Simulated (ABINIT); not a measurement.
# RbHO (P2_1/m): G0W0 with ABINIT, start to end, part 2 of 3

Wanted: ground state, empty states, screening and self-energy for RbHO (P2_1/m).

ABINIT 10.8.3; LDA and many-body steps on it, plane waves. Known limits of the many-body steps: not at the basis limit; no spin-orbit coupling; coarse k mesh.

So far. Step 2 (Ground state): The gap is indirect, with the least direct gap 0.06 eV higher.

## Step 3: Bands along the symmetry lines

Level of this step: DFT, LDA, plane waves, norm-conserving pseudopotentials (ABINIT).

The cheap functional maps the bands first; the places of the edges decide which points the dearer methods must see.

File run.abi:

```
acell 3*1.0 Angstrom
rprim 
  4.172359117500 0.000000000000 0.000000000000
  0.000000000000 4.156202050000 0.000000000000
  -1.455681873500 0.000000000000 5.771725941300
ntypat 3
znucl 37 1 8
natom 6
typat 1 1 2 2 3 3
xred 
  0.173336760000 0.250000000000 0.288281310000
  0.826663240000 0.750000000000 0.711718690000
  0.477848900000 0.250000000000 0.922349690000
  0.522151100000 0.750000000000 0.077650310000
  0.329041530000 0.250000000000 0.769892590000
  0.670958470000 0.750000000000 0.230107410000
pp_dirpath "pseudos"
pseudos "Rb.upf, H.upf, O.upf"
ecut 36
iscf -2
irdden 1
kptopt 0
nkpt 81
kpt 
  0.00000000 0.00000000 0.00000000
  0.00000000 0.06250000 0.00000000
  0.00000000 0.12500000 0.00000000
  0.00000000 0.18750000 0.00000000
  0.00000000 0.25000000 0.00000000
  0.00000000 0.31250000 0.00000000
  0.00000000 0.37500000 0.00000000
  0.00000000 0.43750000 0.00000000
  0.00000000 0.50000000 0.00000000
  0.00000000 0.50000000 0.06250000
  0.00000000 0.50000000 0.12500000
  0.00000000 0.50000000 0.18750000
  0.00000000 0.50000000 0.25000000
  0.00000000 0.50000000 0.31250000
  0.00000000 0.50000000 0.37500000
  0.00000000 0.50000000 0.43750000
  0.00000000 0.50000000 0.50000000
  0.00000000 0.43750000 0.50000000
  0.00000000 0.37500000 0.50000000
  0.00000000 0.31250000 0.50000000
  0.00000000 0.25000000 0.50000000
  0.00000000 0.18750000 0.50000000
  0.00000000 0.12500000 0.50000000
  0.00000000 0.06250000 0.50000000
  0.00000000 0.00000000 0.50000000
  0.00000000 0.00000000 0.43750000
  0.00000000 0.00000000 0.37500000
  0.00000000 0.00000000 0.31250000
  0.00000000 0.00000000 0.25000000
  0.00000000 0.00000000 0.18750000
  0.00000000 0.00000000 0.12500000
  0.00000000 0.00000000 0.06250000
  0.00000000 0.00000000 0.00000000
  -0.06250000 0.00000000 0.06250000
  -0.12500000 0.00000000 0.12500000
  -0.18750000 0.00000000 0.18750000
  -0.25000000 0.00000000 0.25000000
  -0.31250000 0.00000000 0.31250000
  -0.37500000 0.00000000 0.37500000
  -0.43750000 0.00000000 0.43750000
  -0.50000000 0.00000000 0.50000000
  -0.50000000 0.06250000 0.50000000
  -0.50000000 0.12500000 0.50000000
  -0.50000000 0.18750000 0.50000000
  -0.50000000 0.25000000 0.50000000
  -0.50000000 0.31250000 0.50000000
  -0.50000000 0.37500000 0.50000000
  -0.50000000 0.43750000 0.50000000
  -0.50000000 0.50000000 0.50000000
  -0.43750000 0.50000000 0.43750000
  -0.37500000 0.50000000 0.37500000
  -0.31250000 0.50000000 0.31250000
  -0.25000000 0.50000000 0.25000000
  -0.18750000 0.50000000 0.18750000
  -0.12500000 0.50000000 0.12500000
  -0.06250000 0.50000000 0.06250000
  0.00000000 0.50000000 0.00000000
  -0.06250000 0.50000000 0.00000000
  -0.12500000 0.50000000 0.00000000
  -0.18750000 0.50000000 0.00000000
  -0.25000000 0.50000000 0.00000000
  -0.31250000 0.50000000 0.00000000
  -0.37500000 0.50000000 0.00000000
  -0.43750000 0.50000000 0.00000000
  -0.50000000 0.50000000 0.00000000
  -0.50000000 0.43750000 0.00000000
  -0.50000000 0.37500000 0.00000000
  -0.50000000 0.31250000 0.00000000
  -0.50000000 0.25000000 0.00000000
  -0.50000000 0.18750000 0.00000000
  -0.50000000 0.12500000 0.00000000
  -0.50000000 0.06250000 0.00000000
  -0.50000000 0.00000000 0.00000000
  -0.43750000 0.00000000 0.00000000
  -0.37500000 0.00000000 0.00000000
  -0.31250000 0.00000000 0.00000000
  -0.25000000 0.00000000 0.00000000
  -0.18750000 0.00000000 0.00000000
  -0.12500000 0.00000000 0.00000000
  -0.06250000 0.00000000 0.00000000
  0.00000000 0.00000000 0.00000000
istwfk *1
nband 23
nbdbuf 2
tolwfr 1e-08
nstep 40
prtwf 0
prtvol 0
indata_prefix "in"
outdata_prefix "out"
tmpdata_prefix "tmp"
```

On the command line:

```
$ OMP_NUM_THREADS=1 mpirun -n 4 abinit run.abi > log
```

Numbers of over 12 decimals in the logs are rounded to 6 here.

Output:

```text
.Version 10.8.3 of ABINIT. v10.8.2 released Aug 2026.

 Symmetries : space group P2_1/m (# 11); Bravais mP (primitive monocl.)
[... echo of the input left out ...]
== DATASET  1 ==================================================================
-   mpi_nproc: 4, omp_nthreads: 1 (-1 if OMP is not activated)

--- !DatasetInfo
iteration_state: {dtset: 1, }
dimensions: {natom: 6, nkpt: 81, mband: 23, nsppol: 1, nspinor: 1, nspden: 1, mpw: 7000, }
cutoff_energies: {ecut:  36.0, pawecutdg:  -1.0, }
electrons: {nelect:   3.20000000E+01, charge:   0.00000000E+00, occopt:   1.00000000E+00, tsmear:   1.00000000E-02, }

 Real(R)+Recip(G) space primitive vectors, cartesian coordinates (Bohr,Bohr^-1):
 R(1)=  7.8846160  0.0000000  0.0000000  G(1)=  0.1268293  0.0000000  0.0319875
 R(2)=  0.0000000  7.8540836  0.0000000  G(2)=  0.0000000  0.1273223  0.0000000
 R(3)= -2.7508401  0.0000000 10.9069813  G(3)=  0.0000000  0.0000000  0.0916844
 Unit cell volume ucvol=  6.7543045E+02 bohr^3
 Angles (23,13,12)=  9.00000000E+01  1.04155309E+02  9.00000000E+01 degrees

 getcut: wavevector=  0.0000  0.0000  0.0000  ngfft=  45  45  64
         ecut(hartree)=     36.000   => boxcut(ratio)=   2.06624

--- Pseudopotential description ------------------------------------------------
- Rb Generated using ONCVPSP code by D. R. Hamann
- 37.00000   9.00000  180309                  znucl, zion, pspdat
12 -1012 2 -1 2226                            pspcod,pspxc,lmax,lloc,mmax
     nproj     2     2     2
  pspatm : epsatm=   34.43095479
         --- l  ekb(1:nproj) -->
             0    9.016699   -0.508289
             1    3.217695   -0.387021
             2    1.152608   -1.054299
 pspatm: atomic psp has been read  and splines computed

- H Generated using ONCVPSP code by D. R. Hamann
-  1.00000   1.00000  180309                  znucl, zion, pspdat
12 -1012 1 -1 1180                            pspcod,pspxc,lmax,lloc,mmax
     nproj     2     1     0
  pspatm : epsatm=    0.35439867
         --- l  ekb(1:nproj) -->
[...]
1   -0.275071
 pspatm: atomic psp has been read  and splines computed

- O Generated using ONCVPSP code by D. R. Hamann
-  8.00000   6.00000  201201                  znucl, zion, pspdat
12 -1012 2 -1 926                             pspcod,pspxc,lmax,lloc,mmax
     nproj     2     2     1
  pspatm : epsatm=    6.27558587
         --- l  ekb(1:nproj) -->
[...]
2   -1.033686
 pspatm: atomic psp has been read  and splines computed

--------------------------------------------------------------------------------

================================================================================
 prteigrs : about to open file out_EIG
 Non-SCF case, kpt    1 (  0.00000  0.00000  0.00000), residuals and eigenvalues=
  4.26E-09  7.63E-09  8.81E-09  4.24E-09  2.60E-09  2.76E-09  4.42E-09  2.75E-09
[...]
-2.3461E-02 -2.2238E-02 -1.5158E-02 -1.1884E-02  1.0066E-01  1.7630E-01
  2.4466E-01  2.6230E-01  2.6243E-01  2.7980E-01  3.1097E-01

--- !ResultsGS
iteration_state: {dtset: 1, }
comment   : Summary of ground state results
lattice_vectors:
- [  7.8846160,   0.0000000,   0.0000000, ]
- [  0.0000000,   7.8540836,   0.0000000, ]
- [ -2.7508401,   0.0000000,  10.9069813, ]
lattice_lengths: [   7.88462,    7.85408,   11.24853, ]
lattice_angles: [ 90.000, 104.155,  90.000, ] # degrees, (23, 13, 12)
lattice_volume:   6.7543045E+02
convergence: {deltae:  0.000E+00, res2:  0.000E+00, residm:  9.997E-09, diffor:  0.000E+00, }
etotal    :  -8.85086030E+01
entropy   :   0.00000000E+00
fermie    :  -9.66122946E-03
cartesian_stress_tensor: null
pressure_GPa: null
xred      :
- [  1.7334E-01,   2.5000E-01,   2.8828E-01, Rb]
- [  8.2666E-01,   7.5000E-01,   7.1172E-01, Rb]
- [  4.7785E-01,   2.5000E-01,   9.2235E-01,  H]
- [  5.2215E-01,   7.5000E-01,   7.7650E-02,  H]
- [  3.2904E-01,   2.5000E-01,   7.6989E-01,  O]
- [  6.7096E-01,   7.5000E-01,   2.3011E-01,  O]
cartesian_forces: null
force_length_stats: {min: null, max: null, mean: null, }

 Integrated electronic density in atomic spheres:
 ------------------------------------------------
 Atom  Sphere_radius  Integrated_density
[...]
================================================================================

 ----iterations are completed or convergence reached----

 Mean square residual over all n,k,spin=   54.011E-10; max=  99.965E-10
 reduced coordinates (array xred) for    6 atoms
[...]
0.329041530000      0.250000000000      0.769892590000
       0.670958470000      0.750000000000      0.230107410000

 cartesian coordinates (angstrom) at end:
    1      0.303577     1.039051     1.663881
    2      2.413100     3.117152     4.107845
    3      0.651109     1.039051     5.323550
    4      2.065568     3.117152     0.448176
    5      0.252161     1.039051     4.443609
    6      2.464517     3.117152     1.328117
 length scales=  1.889726125908  1.889726125908  1.889726125908 bohr
              =  1.000000000000  1.000000000000  1.000000000000 angstroms
 prteigrs : about to open file out_EIG
 Eigenvalues (hartree) for nkpt=  81  k points:
 kpt#   1, nband= 23, wtk=  1.00000, kpt=  0.0000  0.0000  0.0000 (reduced coord)
[...]
kpt#   2, nband= 23, wtk=  1.00000, kpt=  0.0000  0.0625  0.0000 (reduced coord)
[...]
kpt#   3, nband= 23, wtk=  1.00000, kpt=  0.0000  0.1250  0.0000 (reduced coord)
[...]
kpt#  80, nband= 23, wtk=  1.00000, kpt= -0.0625  0.0000  0.0000 (reduced coord)
[...]
0.10368    0.17860    0.24521    0.26312    0.26463    0.27861    0.30100
 kpt#  81, nband= 23, wtk=  1.00000, kpt=  0.0000  0.0000  0.0000 (reduced coord)
  -0.92393   -0.91883   -0.62001   -0.61130   -0.36130   -0.34066   -0.33839   -0.33121
  -0.32815   -0.32678   -0.15724   -0.14608   -0.02346   -0.02224   -0.01516   -0.01188
   0.10066    0.17630    0.24466    0.26230    0.26243    0.27980    0.31097

== END DATASET(S) ==============================================================
================================================================================

 -outvars: echo values of variables after computation  --------
            nband          23
             nkpt          81
          spgroup          11
 [... the other variables as echoed above ...]

 Calculation completed.
```

Wall time 66 s (4 MPI ranks of Arm Neoverse V1, shared host); peak memory 0.48 GiB.

Numbers from this step:

* gap: 3.002 eV
* k of the valence top: 0, 0, 0.5
* k of the conduction bottom: 0, 0, 0
* least direct gap: 3.062 eV

The gap is 3.002 eV, as in the run before at this level.

Electronic bands along the path, in eV, zero at the top of the highest filled band:

| point | band 13 | band 14 | band 15 | band 16 | band 17 | band 18 | band 19 | band 20 |
| --- | --- | --- | --- | --- | --- | --- | --- | --- |
| Γ | -0.38 | -0.34 | -0.15 | -0.06 | 3.00 | 5.06 | 6.92 | 7.40 |
| halfway | -0.65 | -0.57 | -0.45 | -0.32 | 4.08 | 5.78 | 6.40 | 7.10 |
| Z | -0.91 | -0.91 | -0.53 | -0.53 | 5.67 | 5.67 | 6.45 | 6.45 |
| halfway | -0.92 | -0.92 | -0.55 | -0.55 | 5.83 | 5.83 | 6.74 | 6.74 |
| D | -0.92 | -0.92 | -0.58 | -0.58 | 5.97 | 5.97 | 7.10 | 7.10 |
| halfway | -0.76 | -0.50 | -0.43 | -0.42 | 5.24 | 6.01 | 6.20 | 6.58 |
| B | -0.48 | -0.34 | -0.31 | 0.00 | 4.62 | 5.23 | 5.36 | 6.30 |
| halfway | -0.43 | -0.37 | -0.21 | -0.03 | 3.60 | 5.20 | 6.28 | 6.67 |
| Γ | -0.38 | -0.34 | -0.15 | -0.06 | 3.00 | 5.06 | 6.92 | 7.40 |
| halfway | -0.83 | -0.59 | -0.46 | -0.22 | 4.26 | 5.82 | 6.58 | 6.99 |
| A | -1.15 | -0.80 | -0.76 | -0.37 | 5.63 | 5.88 | 6.50 | 7.20 |
| halfway | -0.85 | -0.60 | -0.55 | -0.29 | 5.77 | 6.15 | 6.44 | 6.74 |
| E | -0.46 | -0.46 | -0.31 | -0.31 | 6.19 | 6.19 | 6.25 | 6.25 |
| halfway | -0.61 | -0.61 | -0.48 | -0.48 | 5.69 | 5.69 | 6.75 | 6.75 |
| Z | -0.91 | -0.91 | -0.53 | -0.53 | 5.67 | 5.67 | 6.45 | 6.45 |
| halfway | -0.63 | -0.63 | -0.40 | -0.40 | 5.53 | 5.53 | 6.53 | 6.53 |
| C2 | -0.39 | -0.39 | -0.24 | -0.24 | 5.21 | 5.21 | 6.87 | 6.87 |
| halfway | -0.63 | -0.57 | -0.54 | -0.24 | 5.35 | 5.85 | 6.53 | 6.54 |
| Y2 | -0.81 | -0.80 | -0.78 | -0.35 | 5.53 | 6.05 | 6.57 | 6.66 |
| halfway | -0.64 | -0.58 | -0.47 | -0.21 | 4.09 | 5.93 | 6.67 | 7.23 |
| Γ | -0.38 | -0.34 | -0.15 | -0.06 | 3.00 | 5.06 | 6.92 | 7.40 |

## Step 4: Empty states on the mesh, 2×2×2 mesh, 90 bands

The sums over transitions need many empty states on a uniform mesh; this step solves for them.

File run.abi:

```
acell 3*1.0 Angstrom
rprim 
  4.172359117500 0.000000000000 0.000000000000
  0.000000000000 4.156202050000 0.000000000000
  -1.455681873500 0.000000000000 5.771725941300
ntypat 3
znucl 37 1 8
natom 6
typat 1 1 2 2 3 3
xred 
  0.173336760000 0.250000000000 0.288281310000
  0.826663240000 0.750000000000 0.711718690000
  0.477848900000 0.250000000000 0.922349690000
  0.522151100000 0.750000000000 0.077650310000
  0.329041530000 0.250000000000 0.769892590000
  0.670958470000 0.750000000000 0.230107410000
pp_dirpath "pseudos"
pseudos "Rb.upf, H.upf, O.upf"
ecut 36
ngkpt 2 2 2
nshiftk 1
shiftk 0 0 0
kptopt 1
chksymbreak 0
iscf -2
irdden 1
istwfk *1
nband 90
nbdbuf 8
tolwfr 1e-09
nstep 60
prtvol 0
indata_prefix "in"
outdata_prefix "out"
tmpdata_prefix "tmp"
```

Output:

```text
.Version 10.8.3 of ABINIT. v10.8.2 released Aug 2026.

 Symmetries : space group P2_1/m (# 11); Bravais mP (primitive monocl.)
[... echo of the input left out ...]
== DATASET  1 ==================================================================
-   mpi_nproc: 4, omp_nthreads: 1 (-1 if OMP is not activated)

--- !DatasetInfo
iteration_state: {dtset: 1, }
dimensions: {natom: 6, nkpt: 8, mband: 90, nsppol: 1, nspinor: 1, nspden: 1, mpw: 7000, }
cutoff_energies: {ecut:  36.0, pawecutdg:  -1.0, }
electrons: {nelect:   3.20000000E+01, charge:   0.00000000E+00, occopt:   1.00000000E+00, tsmear:   1.00000000E-02, }

 Real(R)+Recip(G) space primitive vectors, cartesian coordinates (Bohr,Bohr^-1):
 R(1)=  7.8846160  0.0000000  0.0000000  G(1)=  0.1268293  0.0000000  0.0319875
 R(2)=  0.0000000  7.8540836  0.0000000  G(2)=  0.0000000  0.1273223  0.0000000
 R(3)= -2.7508401  0.0000000 10.9069813  G(3)=  0.0000000  0.0000000  0.0916844
 Unit cell volume ucvol=  6.7543045E+02 bohr^3
 Angles (23,13,12)=  9.00000000E+01  1.04155309E+02  9.00000000E+01 degrees

 getcut: wavevector=  0.0000  0.0000  0.0000  ngfft=  45  45  64
         ecut(hartree)=     36.000   => boxcut(ratio)=   2.06624

--- Pseudopotential description ------------------------------------------------
- Rb Generated using ONCVPSP code by D. R. Hamann
- 37.00000   9.00000  180309                  znucl, zion, pspdat
12 -1012 2 -1 2226                            pspcod,pspxc,lmax,lloc,mmax
     nproj     2     2     2
  pspatm : epsatm=   34.43095479
         --- l  ekb(1:nproj) -->
             0    9.016699   -0.508289
             1    3.217695   -0.387021
             2    1.152608   -1.054299
 pspatm: atomic psp has been read  and splines computed

- H Generated using ONCVPSP code by D. R. Hamann
-  1.00000   1.00000  180309                  znucl, zion, pspdat
12 -1012 1 -1 1180                            pspcod,pspxc,lmax,lloc,mmax
     nproj     2     1     0
  pspatm : epsatm=    0.35439867
         --- l  ekb(1:nproj) -->
[...]
1   -0.275071
 pspatm: atomic psp has been read  and splines computed

- O Generated using ONCVPSP code by D. R. Hamann
-  8.00000   6.00000  201201                  znucl, zion, pspdat
12 -1012 2 -1 926                             pspcod,pspxc,lmax,lloc,mmax
     nproj     2     2     1
  pspatm : epsatm=    6.27558587
         --- l  ekb(1:nproj) -->
[...]
2   -1.033686
 pspatm: atomic psp has been read  and splines computed

--------------------------------------------------------------------------------

================================================================================
 prteigrs : about to open file out_EIG
 Non-SCF case, kpt    1 (  0.00000  0.00000  0.00000), residuals and eigenvalues=
  1.69E-10  4.97E-10  2.17E-10  2.15E-10  8.83E-10  6.92E-10  5.50E-10  1.60E-10
  9.73E-10  4.06E-10  7.25E-11  5.38E-10  1.16E-10  1.08E-10  8.95E-10  9.37E-11
  8.83E-11  3.82E-10  5.78E-11  7.09E-11  6.25E-11  1.54E-10  6.40E-11  7.67E-10
[...]
1.28E-05  3.48E-05
 -9.2393E-01 -9.1883E-01 -6.2001E-01 -6.1130E-01 -3.6130E-01 -3.4066E-01
 -3.3839E-01 -3.3121E-01 -3.2815E-01 -3.2678E-01 -1.5724E-01 -1.4608E-01
 -2.3461E-02 -2.2238E-02 -1.5158E-02 -1.1884E-02  1.0066E-01  1.7630E-01
[...]
1.4198E+00  1.4218E+00  1.4397E+00  1.4449E+00  1.4516E+00  1.4687E+00
  1.4969E+00  1.4980E+00  1.5000E+00  1.5132E+00  1.5224E+00  1.5355E+00
 prteigrs : prtvol=0 or 1, do not print more k-points.

--- !ResultsGS
iteration_state: {dtset: 1, }
comment   : Summary of ground state results
lattice_vectors:
- [  7.8846160,   0.0000000,   0.0000000, ]
- [  0.0000000,   7.8540836,   0.0000000, ]
- [ -2.7508401,   0.0000000,  10.9069813, ]
lattice_lengths: [   7.88462,    7.85408,   11.24853, ]
lattice_angles: [ 90.000, 104.155,  90.000, ] # degrees, (23, 13, 12)
lattice_volume:   6.7543045E+02
convergence: {deltae:  0.000E+00, res2:  0.000E+00, residm:  9.947E-10, diffor:  0.000E+00, }
etotal    :  -8.85086030E+01
entropy   :   0.00000000E+00
fermie    :  -9.66122946E-03
cartesian_stress_tensor: null
pressure_GPa: null
xred      :
- [  1.7334E-01,   2.5000E-01,   2.8828E-01, Rb]
- [  8.2666E-01,   7.5000E-01,   7.1172E-01, Rb]
- [  4.7785E-01,   2.5000E-01,   9.2235E-01,  H]
- [  5.2215E-01,   7.5000E-01,   7.7650E-02,  H]
- [  3.2904E-01,   2.5000E-01,   7.6989E-01,  O]
- [  6.7096E-01,   7.5000E-01,   2.3011E-01,  O]
cartesian_forces: null
force_length_stats: {min: null, max: null, mean: null, }

 Integrated electronic density in atomic spheres:
 ------------------------------------------------
 Atom  Sphere_radius  Integrated_density
[...]
================================================================================

 ----iterations are completed or convergence reached----

 Mean square residual over all n,k,spin=   40.140E-11; max=  99.466E-11
 reduced coordinates (array xred) for    6 atoms
[...]
0.329041530000      0.250000000000      0.769892590000
       0.670958470000      0.750000000000      0.230107410000

 cartesian coordinates (angstrom) at end:
    1      0.303577     1.039051     1.663881
    2      2.413100     3.117152     4.107845
    3      0.651109     1.039051     5.323550
    4      2.065568     3.117152     0.448176
    5      0.252161     1.039051     4.443609
    6      2.464517     3.117152     1.328117
 length scales=  1.889726125908  1.889726125908  1.889726125908 bohr
              =  1.000000000000  1.000000000000  1.000000000000 angstroms
 prteigrs : about to open file out_EIG
 Eigenvalues (hartree) for nkpt=   8  k points:
 kpt#   1, nband= 90, wtk=  0.12500, kpt=  0.0000  0.0000  0.0000 (reduced coord)
[...]
1.34553    1.35575    1.37306    1.38742    1.39437    1.41712    1.41982    1.42182
   1.43974    1.44485    1.45164    1.46870    1.49688    1.49801    1.50000    1.51320
   1.52238    1.53551
 prteigrs : prtvol=0 or 1, do not print more k-points.

== END DATASET(S) ==============================================================
================================================================================

 -outvars: echo values of variables after computation  --------
            nband          90
             nkpt           8
          spgroup          11
 [... the other variables as echoed above ...]

 Calculation completed.
```

Run time: 41 s. Hardware: 4 MPI ranks; peak memory 0.38 GiB; 2.7 min of CPU time.

This step gave:

```
gap                                                           : 3.002 eV
k of the valence top                                          : 0, 0, 0.5
k of the conduction bottom                                    : 0, 0, 0
least direct gap                                              : 3.062 eV
k points computed                                             : 8
lowest point of the top converged band, above the valence top : 39.35 eV
```

On this mesh the gap is 3.002 eV.

(Continued in part 3 of 3.)

[Paths, hosts, dates, memory and timing lines, banners, echoed tables and standing remarks are left out of the program output.]

[Logs are printed without paths, hosts, clocks, repeated set-up lines and the standing remarks that a program may print on its own settings, such as how far it seeks lower states.]

[Runs of the session that timed out or met a known fault of the program may be left out.]

[Hosts, paths, dates, database ids (printed as entryN), source tags and the programs' standing remarks are cut or masked in the printed files.]

[G0W0 gaps are taken among the corrected bands and points alone; a level outside them can change the order at an edge.]

[Where the unnamed code stands beside ABINIT at settings called matched, ABINIT's density can come from a denser mesh and the files from another edition; pairs whose starting gaps differed by over 0.03 eV were left out, so agreement reads better than it is.]
